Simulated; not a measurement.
# The (100) face of PbO2 (slab Pb5O12): surface electronic structure, part 2 of 3

Wanted: the bands by layer, the work function or ionisation potential, and valence spectra of the (100) face of PbO2 (slab Pb5O12). Spin–orbit coupling is left out of the bands unless a step names it.

DFT, PBEsol, plane-wave PAW, default files, scalar-relativistic.

So far, work function, upper face (eV): step 3 (relaxing the atoms) 8.70.

## Step 4: Bands by layer

This is the main run. States are solved along the surface zone's path and weighed by where they lie along the normal, since photoemission sees the top layers.

File input.yaml:

```yaml
crystal:
  lattice:
    - [3.8211937318, 0.0, 0.0]
    - [-3.8211937318, 3.8211937318, 0.0]
    - [0.0, 0.0, 27.50996]
  atoms:
    - { symbol: O, position: [0.5, 0.5, 0.736719146] }
    - { symbol: O, position: [0.5, 1.0, 0.736719146] }
    - { symbol: Pb, position: [1.0, 0.5, 0.6963320137] }
    - { symbol: O, position: [0.5, 1.0, 0.6438045376] }
    - { symbol: O, position: [0.5, 0.5, 0.6438045376] }
    - { symbol: Pb, position: [1.0, 1.0, 0.5978199202] }
    - { symbol: O, position: [0.5, 0.5, 0.549109341] }
    - { symbol: O, position: [0.5, 1.0, 0.549109341] }
    - { symbol: Pb, position: [1.0, 0.5, 0.5] }
    - { symbol: O, position: [0.5, 1.0, 0.450890659] }
    - { symbol: O, position: [0.5, 0.5, 0.450890659] }
    - { symbol: Pb, position: [1.0, 1.0, 0.4021800798] }
    - { symbol: O, position: [0.5, 0.5, 0.3561954624] }
    - { symbol: O, position: [0.5, 1.0, 0.3561954624] }
    - { symbol: Pb, position: [1.0, 0.5, 0.3036679863] }
    - { symbol: O, position: [0.5, 1.0, 0.263280854] }
    - { symbol: O, position: [0.5, 0.5, 0.263280854] }
kpoints:
  mp_grid: { grid: [14, 14, 1] }
scf:
  occupations: { method: fermi_dirac, width: 0.05 }
  n_extra_bands: 14
hamiltonian:
  xc: pbesol
  pseudopotentials: { kind: paw }
output:
  forces: true
  write_potential: true
  volumetric_format: []
  dos:
    projected:
      site_lists:
        layer_1: [1, 0]
        layer_2: [2]
        layer_3: [4, 3]
        middle: [8]
        other_layers: [5, 6, 7, 9, 10, 11, 12, 13, 14, 15, 16]
    de: 0.05
    e_range: [-30, 12]
    method: { smearing: { sigma: 0.15, scheme: gaussian } }
  eigenstates:
    kpoints:
      - [0.5, 0.0, 0.0]
      - [0.45, 0.0, 0.0]
      - [0.4, 0.0, 0.0]
      - [0.35, 0.0, 0.0]
      - [0.3, 0.0, 0.0]
      - [0.25, 0.0, 0.0]
      # [... 22 more points ...]
      - [0.07142857, 0.07142857, 0.0]
      - [0.03571429, 0.03571429, 0.0]
    e_range: [-8.0, 4.0]
    unfold:
      supercell_matrix: [[1, 0, 0], [0, 1, 0], [0, 0, 1]]
      layers:
        axis: 3
        edges: [0.117879, 0.329931, 0.433348, 0.566652, 0.670067, 0.88212]
```

Command:

```console
$ dft run input.yaml --threads 4 --pin off --max-ram 14336MiB --backend cpu --events-out ev --progress --plain --runs-dir out
```

Numbers of over 12 decimals in the logs are rounded to 6 here.

The program printed:

```text
[...]
Crystal: 17 atoms, lattice volume = 401.687 Å³
Basis set: ecut = 420 eV, 7819 PW (Γ), exchange–correlation on 54×80×384 points (8 copies of the dense FFT grid, shifted against one another)
Bands: 85, of which v1, the nominal top of the filled ones, is band 71 counted from 1 (70 counted from 0)
Symmetry: 16 space group operations
[...]
k-points: 36 of 196
[...]
SCF iter   1: F=—  HF=-65479.439654 eV  |F-HF|=—  |Δ(HF+E_count)|=         —  Δρ=1.70e-2  dr2=2.04e0  ethr=1.77e-3  ⟨swp⟩=8.5  Hψ=15211  notcnv=0  defer=101
[...]
SCF iter  12: F=-65479.247406 eV  HF=-65479.247406 eV  |F-HF|=2.77e-8  |Δ(HF+E_count)|=   1.94e-7  Δρ=1.32e-6  dr2=1.30e-8  ethr=7.04e-11  ⟨swp⟩=25.4  Hψ=31583  notcnv=0
SCF 1 converged in 12 iterations: F = -65479.247406 eV  dr2 = 1.30e-8
[...]
SCF converged after 12 iterations
Free energy (F): -65479.247406 eV
[...]
Internal energy: -65479.099345 eV  (E = F + TS)
E sigma→0 (E₀):  -65479.173376 eV
Entropy (-TS):   -0.148061 eV (-8.709 meV/atom)
Fermi energy:    0.645618 eV
[...]
--- Forces (eV/Å), atoms counted from 1 ---
  atom   1  O      0.00000000     0.00000000     0.00455508
  atom   2  O      0.00000000     0.00000000     0.00455508
  atom   3  Pb     0.00000000     0.00000000    -0.00466483
  atom   4  O      0.00000000     0.00000000     0.00041262
  atom   5  O      0.00000000     0.00000000     0.00041262
  atom   6  Pb     0.00000000     0.00000000     0.00621627
  atom   7  O      0.00000000     0.00000000    -0.33015469
  atom   8  O      0.00000000     0.00000000    -0.33015469
  atom   9  Pb     0.00000000    -0.00000000     0.00000000
  atom  10  O      0.00000000     0.00000000     0.33015469
  atom  11  O      0.00000000     0.00000000     0.33015469
  atom  12  Pb     0.00000000     0.00000000    -0.00621627
  atom  13  O      0.00000000     0.00000000    -0.00041262
  atom  14  O      0.00000000     0.00000000    -0.00041262
  atom  15  Pb     0.00000000     0.00000000     0.00466483
  atom  16  O      0.00000000     0.00000000    -0.00455508
  atom  17  O      0.00000000    -0.00000000    -0.00455508
  max |Σ_I F_I| component: 1.73e-18 eV/Å
--- Band table (eV; the first three rows and the last of 36) ---
  k-point 0: bands = [... 67 lower, 0.4516, 0.7050, 0.7050, 0.7127, 0.7127, 0.7191, 0.7659, 1.1017, ... 10 higher]
  k-point 1: bands = [... 67 lower, 0.6009, 0.6140, 0.6216, 0.6783, 0.6860, 0.7102, 0.7628, 1.2852, ... 10 higher]
  k-point 2: bands = [... 67 lower, 0.3730, 0.3869, 0.6010, 0.6081, 0.6790, 0.7448, 1.0228, 1.6943, ... 10 higher]
  k-point 35: bands = [... 67 lower, 0.6392, 0.6392, 0.7002, 0.7080, 1.2961, 1.2961, 2.3837, 2.7726, ... 10 higher]
```

The job ended after 43 s (4 threads of Arm Neoverse V2, shared host; peak memory 1.6 GiB).

This step gave:

```
free energy                                    : -65479.2474 eV
energy at zero smearing                        : -65479.1734 eV
smearing term TS                               : 0.1481 eV
Fermi energy                                   : 0.6456 eV
zero of energy                                 : Fermi level
share of occupied states in no projected shell : 0.0042 of the occupied states in the window
DOS at the Fermi level                         : 17.29 states/eV/cell
work function, upper face                      : 8.695 eV
work function, lower face                      : 8.695 eV
```

A(k,E), total over k along the path and E. Zero: Fermi level.

Ten even steps from '_' (0.1 eV⁻¹) to '@' (12.5 eV⁻¹), each cell a mean:
```
..........::::..__::::....____..............::::....::::..__
..____......::::::::..____________________....::::::::..____
....____......::::....______________________....::::....____
----::::..::::----::..________....::::........::--::::..____
##**++======++####**==::::::::--==============**####++--::::
@@@@@@##++++****##****++++++++++**%%%%##++++++**##****++++++
--==++****##############****++**##****####**############****
::::::--++****++++******%%%%%%**==::--==++******++++****##%%
::::--==--==++======++==------============--++++======++----
::::----------==========::::::----------------==========--::
----::::++==--::::--==******##==::::::::--====--::::==++****
......--++++------::--++##@@##==--::..::--**==::----::==**%%
::::::====----------::==++++======----======--------::--==++
::--====....------------::..::--==++++++--::::----------::..
==++==::....::------::..______..::------......----==--..____
----........::........__________......____....::........____
__________..________..______________________..________..____
__________..............__________________................__
________....________....::....____________....________..::::
________..____________..::::::::________....____________..::
______::....________......::::::::......::....________....::
____::....____________..______..::::----::..____________..__
```
Columns: k along the path (Å⁻¹) from 0 to 4.65 (not evenly spaced); rows upwards: E (eV) from -7.7 to 2.03.

A(k,E), top over k along the path and E. Zero: Fermi level.

Ten even steps from '0' (0.01 eV⁻¹) to '9' (3.19 eV⁻¹), each cell a mean:
```
000001100110000000000011001000
000000111100000000000001111000
211000111100000000000001111000
444322233210000123321112331100
554456799853222454555567996422
556433554676667655665445556766
112555433467886554345464334778
111255322234667421123643223356
223432322222112444444333222221
344321233322111233432222333221
332123221223444212222232222344
111122222223333211112322222233
111211122211111122222112221111
112100111110000011211001111100
111000111100000000000001111000
000000100000000000000001001000
000000000010000000000010000100
000001000001000000000000000110
000010000001221000000100000012
000010000000111200001100000001
000100000000000121011000000000
001100000000000011210000000000
```
Columns: k along the path (Å⁻¹) from 0 to 4.65 (not evenly spaced); rows upwards: E (eV) from -7.7 to 2.03.

A(k,E), middle over k along the path and E. Zero: Fermi level.

Ten even steps from '0' (0.03 eV⁻¹) to '9' (4.12 eV⁻¹), each cell a mean:
```
222222100122111222222221001221
111111121211000011000112121100
000011111110000000000011111100
110001111100000000000011111000
543211222211111122211112221111
997654466422111246543334663211
356656778754222566776567876532
223344666666777643355556667667
122224433354443333332354334544
111223333444212321112333334432
111243322355555421123343224555
001255333235898321113642332469
111353233224665532224532332256
113511322233223455454222222332
456211344431000224542123444210
542112222110000011111122221100
110001000010000000000010000100
000000000001000000000000000000
000010000001000000000010000110
000010000001221100001100000012
000100000000233211001000000012
001100000001100212232100000110
```
Columns: k along the path (Å⁻¹) from 0 to 4.65 (not evenly spaced); rows upwards: E (eV) from -7.7 to 2.03.

Peaks of A(k,E) at the labelled points: for each region the eleven nearest the zero at most, each over 6 % of that point's highest, and the highest may be left out; weight and spread sum the levels within three half widths or 0.3 eV, so near peaks share levels. Peaks of the spectral function, the first 40 of 93 rows:

```csv
point,weight on,E (eV),A (1/eV),weight near the peak,rms spread of levels (eV)
"(½,0)",total,-4.8,5.543,7,0.231
"(½,0)",total,-4.38,7.342,7,0.231
"(½,0)",total,-3.62,4.034,2,0
"(½,0)",total,-2.44,5.889,4,0.087
"(½,0)",total,-1.48,4.178,2,0
"(½,0)",total,-0.26,13.93,14,0.198
"(½,0)",total,0.62,4.663,4,0.296
"(½,0)",total,1.76,2.527,2,0.194
"(½,0)",top,-4.34,0.828,0.527,0.136
"(½,0)",top,-3.62,0.563,0.267,0
"(½,0)",top,-2.38,2.086,1.422,0.08
"(½,0)",top,-1.48,0.982,0.489,0
"(½,0)",top,0,2.126,2.041,0.188
"(½,0)",top,0.64,1.812,1.525,0.283
"(½,0)",middle,-4.84,2.854,2.75,0.215
"(½,0)",middle,-4.44,2.187,2.75,0.215
"(½,0)",middle,-3.62,0.662,0.267,0
"(½,0)",middle,-2.52,0.96,0.51,0.019
"(½,0)",middle,-1.48,1.389,0.704,0
"(½,0)",middle,-0.44,4.343,4.34,0.185
"(½,0)",middle,1.74,1.551,1.154,0.175
Γ,total,-4.54,4.708,5,0.191
Γ,total,-4.2,5.859,5,0.191
Γ,total,-3.5,4.729,5,0.271
Γ,total,-2.94,5.005,5,0.271
Γ,total,-2.1,6.927,6,0.172
Γ,total,-1.86,7.063,6,0.172
Γ,total,-0.82,9.71,11,0.283
Γ,total,-0.54,9.542,13,0.381
Γ,total,0.06,11.98,10,0.232
Γ,total,1.06,3.224,3,0.181
Γ,total,1.4,3.926,3,0.181
Γ,top,-5.6,0.389,0.214,0
Γ,top,-4.22,0.784,0.492,0.126
Γ,top,-3.5,0.852,0.996,0.276
Γ,top,-2.92,1.033,0.996,0.276
Γ,top,-2.16,1.222,0.993,0.173
Γ,top,0.06,4.094,2.993,0.165
Γ,top,1.04,0.693,0.741,0.397
Γ,top,1.36,0.656,0.503,0.181
```

The DOS has structure finer than the step of the table below, so its rows give means over 1 eV, whole bins alone (the curve runs from -20.4 to 6.97 eV). Peaks (eV: height): total -17.6: 19.6, -16.9: 21.8, -15.4: 55.9, -0.5: 21.3; O 2p -2.7: 12.3, -0.5: 20.8, 2.4: 4.42; Pb 6s -7.8: 2.92, -7.0: 2.30, 2.4: 3.02, 2.9: 2.86; Pb 6p -17.4: 1.69, -16.9: 1.87, -3.4: 1.86, -2.8: 1.87; O 2s -17.6: 12.2, -16.9: 13.9, -14.2: 4.89.

DOS against E, zero at the Fermi level; means over each step; values in states/eV/cell:

```csv
E (eV),total,O 2p,Pb 6s,Pb 6p,O 2s,Pb 5d
-19,0.119,6.1e-4,0.0254,0.0100,0.0828,3.0e-4
-18,8.95,0.0665,0.490,0.861,5.69,1.82
-17,14.3,0.128,0.146,1.20,8.95,3.83
-16,9.57,0.154,0.00576,0.0312,0.389,8.99
-15,29.2,0.360,0.0426,0.208,1.36,27.3
-14,11.3,0.115,0.0842,0.189,3.78,7.14
-13,0.506,0.00222,3.3e-4,0.00405,0.209,0.289
-12,0,0,0,0,0,0
-11,0,0,0,0,0,0
-10,0,0,0,0,0,0
-9,0.0258,0.0113,0.0142,1.9e-5,1.2e-4,2.0e-4
-8,3.34,1.43,1.78,0.00900,0.0981,0.0166
-7,3.65,1.51,1.82,0.0183,0.279,0.0120
-6,2.03,0.820,0.962,0.0147,0.225,0.00474
-5,2.26,1.47,0.307,0.349,0.104,0.0155
-4,8.45,6.47,0.118,1.47,0.219,0.0750
-3,12.0,9.72,0.0495,1.63,0.332,0.105
-2,9.03,8.09,0.0319,0.525,0.174,0.109
-1,17.9,17.2,0.0339,0.187,0.0891,0.213
0,13.3,13.0,0.0490,0.0441,0.0366,0.0846
1,1.36,0.958,0.317,0.0170,0.0491,0.00174
2,5.41,3.12,2.07,0.0238,0.0811,0.00636
3,3.34,1.89,1.33,0.0384,0.0297,0.00202
4,0,0,0,0,0,0
5,0.0252,3.8e-4,9.9e-4,0.0181,0.00379,0
6,1.81,0.144,0.0654,1.23,0.228,0.00183
```

Sums over each group's atoms; a table of it gives point samples, which can step over narrow peaks. Table of DOS of the group by E, zero at the Fermi level; 7 of 15 lines; values in states/eV:

```csv
E (eV),other layers: O 2p,layer 1: O 2p,layer 3: O 2p,other layers: Pb 6s,other layers: Pb 6p,middle: Pb 6s,other layers: O 2s
-19,0,0,0,4.9e-5,1.2e-5,2.9e-5,2.1e-4
-18,0.0493,0.00567,0.0109,0.393,0.455,0.123,3.58
-17,0.102,0.0500,0.0239,0.131,0.850,0.00526,6.82
-16,0.00844,2.2e-4,0.00125,7.9e-5,2.7e-4,1.2e-5,0.0933
-15,0.190,0.0832,0.0556,0.0227,0.134,0.00737,0.913
-14,0.0540,0.0139,0.0173,0.0343,0.0895,0.0127,2.08
-13,4.4e-5,2.5e-5,1.4e-5,0,5.4e-5,0,0.00559
-12,0,0,0,0,0,0,0
-11,0,0,0,0,0,0,0
-10,0,0,0,0,0,0,0
-9,0,0,0,0,0,0,0
-8,1.49,0.128,0.312,1.37,0.00709,0.757,0.0723
-7,1.22,0.178,0.454,1.53,0.0123,0.280,0.252
-6,0.527,0.147,0.161,0.507,0.00897,0.171,0.147
-5,0.384,0.0460,0.0688,0.161,0.0542,0.0273,0.0484
-4,4.62,0.402,1.53,0.0525,1.01,0.0220,0.159
-3,6.14,1.12,1.64,0.0211,0.826,0.00546,0.169
-2,4.99,1.71,1.07,0.0236,0.319,0.00716,0.111
-1,11.8,3.07,2.51,0.0229,0.113,0.00897,0.0623
0,9.09,5.08,2.10,0.0258,0.0206,0.0163,0.0246
1,0.455,0.0872,0.0840,0.159,0.0108,0.0803,0.0383
2,2.39,0.192,0.421,1.01,0.0140,0.763,0.0552
3,1.36,0.705,0.576,0.957,0.0343,0.0271,0.0176
4,0,0,0,0,0,0,0
5,0,0,0,0,7.9e-6,0,0
6,0.0991,0.00942,0.0295,0.0423,0.731,0.0304,0.224
```

Simulated valence spectra by photon energy, shown to 13 eV, since a deeper line would dwarf them at some energies; the 100 % can be that line's tail at the edge; this run's widths, added to any smearing of the DOS itself: Gaussian 0.15 eV, Lorentzian 0.1 eV plus 0.05 an eV of depth. The intensity by binding energy, zero at the Fermi level; values in % of the maximum within 13 eV:

```csv
binding energy (eV),21.2 eV,40.8 eV,1486.7 eV,5414.7 eV,8047.8 eV
-1.0,1.55,1.82,1.89,1.78,1.84
-0.5,3.43,3.78,2.47,2.13,2.20
0.0,50.8,55.1,13.3,6.96,6.91
0.5,99.6,99.4,26.6,13.8,13.6
1.0,84.5,83.0,28.1,17.6,17.9
1.5,57.8,57.1,22.7,16.0,16.7
2.0,42.8,43.1,18.5,14.5,16.0
2.5,45.6,43.4,21.8,19.0,22.1
3.0,46.9,42.5,24.0,22.6,26.8
3.5,41.6,36.2,23.8,23.6,28.4
4.0,31.7,26.8,19.8,21.1,25.7
4.5,20.5,16.4,15.5,17.9,22.2
5.0,7.40,6.65,10.2,12.5,15.7
5.5,4.60,4.85,10.8,14.0,18.1
6.0,5.71,6.10,14.8,20.3,27.1
6.5,7.01,7.35,18.5,26.3,35.7
7.0,8.58,8.53,22.1,32.9,45.2
7.5,8.11,7.93,21.6,33.0,45.2
8.0,7.14,7.02,20.4,31.4,42.7
8.5,2.69,3.78,12.9,16.9,21.0
9.0,0.980,2.77,11.0,12.4,13.6
9.5,0.562,2.83,12.0,12.8,13.4
10.0,0.389,3.19,14.1,14.6,15.0
10.5,0.295,3.80,17.1,17.6,17.8
11.0,0.236,4.74,21.5,22.0,22.2
11.5,-,6.20,28.3,28.7,28.9
12.0,-,8.64,39.3,39.8,39.9
12.5,-,13.3,59.7,60.2,60.3
```

Maxima picked by a test of local sharpness, so broad peaks and shoulders can be missing; peaks within 0.45 eV of a curve's cut are left out. Valence peaks, by row:

```csv
photon energy (eV),binding energy (eV),height (% of the maximum within 13 eV),main shell,its share (%)
21.2,7.05,8.63,O 2p,88.35
21.2,2.75,53.7,O 2p,94.5
21.2,0.5,100,O 2p,99.73
40.8,15.15,219.5,Pb 5d,98.4
40.8,7.05,8.557,O 2p,80.2
40.8,2.75,50,O 2p,94.66
40.8,0.45,100,O 2p,97.85
1487,16.8,301,Pb 5d,73.96
1487,15.3,1037,Pb 5d,97.94
1487,7.75,22.08,Pb 6s,52.94
1487,7.05,22.21,Pb 6s,51.51
1487,3.35,24.42,Pb 5d,28.21
1487,2.75,26.09,O 2p,31.25
1487,0.85,28.63,O 2p,51.05
5415,15.3,1093,Pb 5d,98.88
5415,7.75,34.29,Pb 6s,74.85
5415,7.1,33.24,Pb 6s,75.19
5415,3.4,24.03,Pb 6p,50.52
5415,2.8,23.8,Pb 6p,49.94
5415,1.2,17.92,Pb 5d,72.51
8048,15.3,1096,Pb 5d,98.86
8048,7.75,47.09,Pb 6s,81.79
8048,7.1,45.63,Pb 6s,82.09
8048,3.4,28.79,Pb 6p,57.7
8048,2.8,28.08,Pb 6p,57.75
8048,1.2,18.32,Pb 5d,71
```

The planar mean, electrostatic potential oscillates, so the rows of the table below give means over windows of 1.29 Å about each position, cut where the curve ends. Its maxima inside the range that stand out by 2 % of the span (Å: eV): 8.0: -4.91, 9.2: -1.34, 10.5: -3.94, 11.7: -3.07, 13.0: -2.93, 14.5: -2.93, 15.8: -3.07, 17.1: -3.94, 18.3: -1.34, 19.5: -4.91. Its minima: 7.6: -5.76, 8.3: -5.31, 9.9: -5.10, 11.0: -5.80, 12.5: -5.20, 13.8: -5.95, 15.0: -5.20, 16.5: -5.80, 17.6: -5.10, 19.2: -5.31, 19.9: -5.76.

From the Fermi level. Planar mean, electrostatic potential against z; means over each step:

z (Å), planar mean, electrostatic potential (eV) and a bar from the least value:
```
     0.65       8.70 ##############################
     1.94       8.70 ##############################
     3.23       8.70 ##############################
     4.52       8.69 ##############################
     5.80       8.39 #############################
     7.10      -1.20 ########
     8.38      -4.75 #
     9.68      -3.58 ###
    10.96      -5.04 
    12.25      -4.01 ##
    13.54      -4.90 
    14.84      -4.08 ##
    16.12      -4.69 #
    17.41      -4.40 #
    18.71      -3.70 ###
    20.00      -4.33 ##
    21.29       7.05 ##########################
    22.57       8.68 ##############################
    23.86       8.70 ##############################
    25.16       8.70 ##############################
    26.45       8.70 ##############################
```

(Continued in part 3 of 3.)

[Logs are printed without paths, hosts, clocks, repeated set-up lines and the standing remarks that a program may print on its own settings, such as how far it seeks lower states.]

[Hosts, paths, dates, database ids (printed as entryN), source tags and the programs' standing remarks are cut or masked in the printed files.]

[Maps of the electrostatic potential energy from the program leave out the sawtooth potential of an applied field or a dipole correction, so their vacuum need not be flat; work functions include it.]
